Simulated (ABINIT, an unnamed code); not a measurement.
# A GW chain in ABINIT: CsI (Pm-3m), part 2 of 2

Wanted: ground state, empty states, screening and self-energy for CsI (Pm-3m).

ABINIT 10.8.3; PBE and many-body steps on it, plane waves. Known limits of the many-body steps: not at the basis limit; no spin-orbit coupling.

So far. Step 2 (Ground state): The gap is indirect, with the least direct gap 0.09 eV higher. Step 3 (Empty states on the mesh, 4×4×4 mesh, 511 bands): On this mesh the gap is 3.883 eV.

### Step 4. Screening, 4×4×4 mesh, 194 bands, screening to 212.2 eV

The RPA dielectric matrix is built and inverted for each q.

This step: RPA screening on PBE, plane waves, norm-conserving pseudopotentials.

Input file run.abi:

```
acell 3*1.0 Angstrom
rprim 
  4.566700000000 0.000000000000 0.000000000000
  0.000000000000 4.566700000000 0.000000000000
  0.000000000000 0.000000000000 4.566700000000
ntypat 2
znucl 55 53
natom 2
typat 1 2
xred 
  0.000000000000 0.000000000000 0.000000000000
  0.500000000000 0.500000000000 0.500000000000
pp_dirpath "pseudos"
pseudos "Cs.upf, I.upf"
ecut 31
ngkpt 4 4 4
nshiftk 1
shiftk 0 0 0
kptopt 1
chksymbreak 0
istwfk *1
occopt 1
irdwfk 1
optdriver 3
nband 194
ecuteps 7.8
inclvkb 2
awtr 1
symchi 1
indata_prefix "in"
outdata_prefix "out"
tmpdata_prefix "tmp"
```

Run with:

```sh
> OMP_NUM_THREADS=1 mpirun -n 4 abinit run.abi > log
```

Numbers of over 12 decimals in the logs are rounded to 6 here.

Log:

```text
.Version 10.8.3 of ABINIT. v10.8.2 released Aug 2026.

 Symmetries : space group Pm -3 m (#221); Bravais cP (primitive cubic)
[... echo of the input left out ...]
== DATASET  1 ==================================================================
-   mpi_nproc: 4, omp_nthreads: 1 (-1 if OMP is not activated)

--- !DatasetInfo
iteration_state: {dtset: 1, }
dimensions: {natom: 2, nkpt: 10, mband: 194, nsppol: 1, nspinor: 1, nspden: 1, mpw: 5400, }
cutoff_energies: {ecut:  31.0, pawecutdg:  -1.0, }
electrons: {nelect:   1.60000000E+01, charge:   0.00000000E+00, occopt:   1.00000000E+00, tsmear:   1.00000000E-02, }

 SCREENING: Calculation of the susceptibility and dielectric matrices

 Based on a program developped by R.W. Godby, V. Olevano, G. Onida, and L. Reining.
 Incorporated in ABINIT by V. Olevano, G.-M. Rignanese, and M. Torrent.
.Using double precision arithmetic ; gwpc =  8

[... cell and pseudopotentials left out ...]
--------------------------------------------------------------------------------

 ==== K-mesh for the wavefunctions ====
 Number of points in the irreducible wedge :    10
[... list of points left out ...]
 Together with 48 symmetry operations and time-reversal symmetry
 yields    64 points in the full Brillouin Zone.

 ==== Q-mesh for the screening function ====
 Number of points in the irreducible wedge :    10
[... list of points left out ...]
 Together with 48 symmetry operations and time-reversal symmetry
 yields    64 points in the full Brillouin Zone.

 setmesh: FFT mesh size selected  =    36x   36x   36
          total number of points  =        46656

 vcoul_init : cutoff-mode = AUXILIARY_FUNCTION
 q-points for optical limit:   1
     1)      0.000010    0.000020    0.000030

- screening: taking advantage of time-reversal symmetry
- Maximum band index for partially occupied states nbvw = 8
- Remaining bands to be divided among processors   nbcw = 186
- Number of bands treated by each node ~46

 Number of electrons calculated from density =   16.0000; Expected =   16.0000
 average of density, n =  0.024895
 r_s =    2.1245
 omega_plasma =   15.2200 [eV]

 calculating chi0 at frequencies [eV] :
  1    0.000000E+00    0.000000E+00
  2    0.000000E+00    1.521996E+01

--------------------------------------------------------------------------------
  q-point number  1        q = ( 0.000000, 0.000000, 0.000000) [r.l.u.]
--------------------------------------------------------------------------------
[... chi0 elements left out ...]
 For q-point:  0.000010 0.000020 0.000030
  dielectric constant =   3.1232
  dielectric constant without local fields =   3.8026

  Average fulfillment of the sum rule on Im[epsilon] for q-point    1 :     96.94  [%]
[... wings left out ...]
  q-point number  2        q = ( 0.250000, 0.000000, 0.000000) [r.l.u.]
--------------------------------------------------------------------------------
[... chi0 elements left out ...]
  Average fulfillment of the sum rule on Im[epsilon] for q-point    2 :    105.70  [%]

 [... 8 further q-points ...]
```

This step gave:

| Item | Value |
| --- | --- |
| ε∞ with local fields, on this mesh, along the program's q direction | 3.123 |
| the same without local fields | 3.803 |
| plasma frequency | 15.22 eV |
| plane waves in the screening matrix | 691 |

Local fields lower ε∞ by 18 %.

### Step 5. Self-energy, 4×4×4 mesh, 194 bands, screening to 212.2 eV

The self-energy is evaluated for the states that the input lists, and the levels follow from it, in one-shot runs by the linearised quasiparticle equation.

This step: G0W0 on PBE, plane waves, norm-conserving pseudopotentials.

run.abi: that of step 4 with these lines changed.

```diff
@@ -23,8 +23,17 @@
 irdwfk 1
-optdriver 3
+optdriver 4
 nband 194
+gwcalctyp 0
+ecutsigx 31
+symsigma 1
+nkptgw 2
+kptgw 
+  0.5000000000 0.5000000000 0.0000000000
+  0.0000000000 0.0000000000 0.0000000000
+bdgw 
+  6 10
+  6 11
 ecuteps 7.8
-inclvkb 2
-awtr 1
-symchi 1
+irdscr 1
+ppmodel 1
 indata_prefix "in"
```

Log:

```text
.Version 10.8.3 of ABINIT. v10.8.2 released Aug 2026.

 Symmetries : space group Pm -3 m (#221); Bravais cP (primitive cubic)
[... echo of the input left out ...]
== DATASET  1 ==================================================================
-   mpi_nproc: 4, omp_nthreads: 1 (-1 if OMP is not activated)

--- !DatasetInfo
iteration_state: {dtset: 1, }
dimensions: {natom: 2, nkpt: 10, mband: 194, nsppol: 1, nspinor: 1, nspden: 1, mpw: 5400, }
cutoff_energies: {ecut:  31.0, pawecutdg:  -1.0, }
electrons: {nelect:   1.60000000E+01, charge:   0.00000000E+00, occopt:   1.00000000E+00, tsmear:   1.00000000E-02, }

 SIGMA: Calculation of the GW corrections

 Based on a program developped by R.W. Godby, V. Olevano, G. Onida, and L. Reining.
 Incorporated in ABINIT by V. Olevano, G.-M. Rignanese, and M. Torrent.
.Using double precision arithmetic ; gwpc =  8

[... cell and pseudopotentials left out ...]
--------------------------------------------------------------------------------

 ==== K-mesh for the wavefunctions ====
 Number of points in the irreducible wedge :    10
[... list of points left out ...]
 Together with 48 symmetry operations and time-reversal symmetry
 yields    64 points in the full Brillouin Zone.

 ==== Q-mesh for screening function ====
 Number of points in the irreducible wedge :    10
[... list of points left out ...]
 Together with 48 symmetry operations and time-reversal symmetry
 yields    64 points in the full Brillouin Zone.

 vcoul_init : cutoff-mode = AUXILIARY_FUNCTION
 q-points for optical limit:   1
     1)      0.000010    0.000020    0.000030
 setmesh: FFT mesh size selected  =    45x   45x   45
          total number of points  =        91125

 Number of electrons calculated from density =   16.0000; Expected =   16.0000
 average of density, n =  0.024895
 r_s =    2.1245
 omega_plasma =   15.2200 [eV]

 === KS Band Gaps ===
  >>>> For spin  1
   Minimum direct gap =   3.9685 [eV], located at k-point      :   0.0000  0.0000  0.0000
   Fundamental gap    =   3.8826 [eV], Top of valence bands at :   0.5000  0.5000  0.0000
                                       Bottom of conduction at :   0.0000  0.0000  0.0000
 SIGMA fundamental parameters:
 PLASMON POLE MODEL  1
 number of plane-waves for SigmaX                 5257
 number of plane-waves for SigmaC and W            691
 number of plane-waves for wavefunctions          5257
 number of bands                                   194
 number of independent spin polarizations            1
 number of spinorial components                      1
 number of k-points in IBZ                          10
 number of q-points in IBZ                          10
 number of symmetry operations                      48
 number of k-points in BZ                           64
 number of q-points in BZ                           64
 number of frequencies for dSigma/dE                 9
 frequency step for dSigma/dE [eV]                0.25
 number of omega for Sigma on real axis              0
 max omega for Sigma on real axis  [eV]           0.00
 zcut for avoiding poles [eV]                     0.10

 EPSILON^-1 parameters (SCR file):
 dimension of the eps^-1 matrix on file            691
 dimension of the eps^-1 matrix used               691
 number of plane-waves for wavefunctions          5257
 number of bands                                   194
 number of q-points in IBZ                          10
 number of frequencies                               2
 number of real frequencies                          1
 number of imag frequencies                          1

 matrix elements of self-energy operator (all in [eV])

 Perturbative Calculation

--- !SelfEnergy_ee
iteration_state: {dtset: 1, }
kpoint     : [   0.500,    0.500,    0.000, ]
spin       : 1
KS_gap     :    4.255
QP_gap     :    6.067
Delta_QP_KS:    1.812
data: !SigmaeeData |
     Band     E0 <VxcDFT>   SigX SigC(E0)      Z dSigC/dE  Sig(E)    E-E0       E
        6   0.521 -10.693 -14.016   1.498   0.796  -0.256 -12.146  -1.453  -0.932
        7   0.521 -10.693 -14.016   1.498   0.796  -0.256 -12.146  -1.453  -0.932
        8   1.377 -11.175 -14.175   1.330   0.801  -0.249 -12.512  -1.337   0.039
        9   5.632  -6.875  -3.183  -3.127   0.841  -0.189  -6.400   0.475   6.107
       10   6.310  -7.494  -3.617  -3.161   0.838  -0.193  -6.894   0.600   6.910

--- !SelfEnergy_ee
iteration_state: {dtset: 1, }
kpoint     : [   0.000,    0.000,    0.000, ]
spin       : 1
KS_gap     :    3.968
QP_gap     :    5.758
Delta_QP_KS:    1.790
data: !SigmaeeData |
     Band     E0 <VxcDFT>   SigX SigC(E0)      Z dSigC/dE  Sig(E)    E-E0       E
        6   1.291 -11.162 -14.184   1.337   0.801  -0.249 -12.512  -1.350  -0.059
        7   1.291 -11.162 -14.184   1.337   0.801  -0.249 -12.512  -1.350  -0.059
        8   1.291 -11.162 -14.184   1.337   0.801  -0.249 -12.512  -1.350  -0.059
        9   5.259  -6.867  -3.168  -3.178   0.844  -0.185  -6.428   0.440   5.699
       10   5.570  -6.929  -3.251  -3.081   0.840  -0.191  -6.428   0.501   6.071
       11   5.570  -6.929  -3.251  -3.081   0.840  -0.191  -6.428   0.501   6.071

== END DATASET(S) ==============================================================
================================================================================

 -outvars: echo values of variables after computation  --------
           etotal      0.0000000000E+00
            nband         194
             nkpt          10
          spgroup         221
 [... the other variables as echoed above ...]

 Calculation completed.
```

Numbers from this step:

| Quantity | Value |
| --- | --- |
| G0W0 gap on the points computed | 5.66 eV |
| starting gap on the mesh | 3.883 eV |
| k of the valence top | 0.5, 0.5, 0 |
| k of the conduction bottom | 0, 0, 0 |
| Z at the valence top | 0.801 |
| Z at the conduction bottom | 0.844 |
| least direct G0W0 gap on the computed points | 5.758 eV |

The gap on the mesh goes from 3.88 eV to 5.66 eV, a correction of +1.78 eV.

Limits: finite bands, cutoff and mesh; no spin-orbit coupling. v1 is the top filled band, c1 the lowest empty one. Levels before and after the correction, in eV, zero at the valence-band top of each column:

```csv
,conduction bottom,valence top
Kohn-Sham,3.88,0.00
G0W0,5.66,0.00
```

```csv
,level,energy (eV)
Kohn-Sham,(0.5 0.5 0) v3-v2,-0.856
Kohn-Sham,(0.5 0.5 0) v1,0.000
Kohn-Sham,(0.5 0.5 0) c1,4.255
Kohn-Sham,(0.5 0.5 0) c2,4.933
Kohn-Sham,Γ v3-v1,-0.086
Kohn-Sham,Γ c1,3.883
Kohn-Sham,Γ c2-c3,4.194
G0W0,(0.5 0.5 0) v3-v2,-0.971
G0W0,(0.5 0.5 0) v1,0.000
G0W0,(0.5 0.5 0) c1,6.068
G0W0,(0.5 0.5 0) c2,6.871
G0W0,Γ v3-v1,-0.098
G0W0,Γ c1,5.660
G0W0,Γ c2-c3,6.032
```

### Step 7. Outcome

```json
{
  "PBE gap": "3.88 eV, indirect",
  "G0W0 gap on the mesh": "5.66 eV",
  "GW settings": "4×4×4 mesh, 194 bands, screening to 212.2 eV, Godby-Needs plasmon pole",
  "known limits": "not at the basis limit; no spin-orbit coupling"
}
```

**Reading.** G0W0 moves the gap on the mesh from 3.88 eV to 5.66 eV (+1.78 eV), with Z of 0.80 and 0.84 at the edges. Local fields lower the RPA ε∞ on this mesh from 3.80 to 3.12. Only 2 of the mesh's irreducible points were corrected, so a valley elsewhere could overtake. The dearest step here is «empty states on the mesh». Bands and cutoff are finite, so the gap is not at the basis limit. The miss can reach some tenths of an eV and take either sign; the mesh is an error of its own. In the G0W0 run levels were corrected at 2 k points alone, so a gap called «on the mesh» is the least over those, and an edge elsewhere would be missed. The many-body steps are scalar-relativistic: spin-orbit coupling is not in them.

[Paths, hosts, dates, memory and timing lines, banners, echoed tables and standing remarks are left out of the program output.]

[Logs are printed without paths, hosts, clocks, repeated set-up lines and the standing remarks that a program may print on its own settings, such as how far it seeks lower states.]

[Runs of the session that timed out or met a known fault of the program may be left out.]

[Hosts, paths, dates, database ids (printed as entryN), source tags and the programs' standing remarks are cut or masked in the printed files.]

[G0W0 gaps are taken among the corrected bands and points alone; a level outside them can change the order at an edge.]

[Where the unnamed code stands beside ABINIT at settings called matched, ABINIT's density can come from a denser mesh and the files from another edition; pairs whose starting gaps differed by over 0.03 eV were left out, so agreement reads better than it is.]
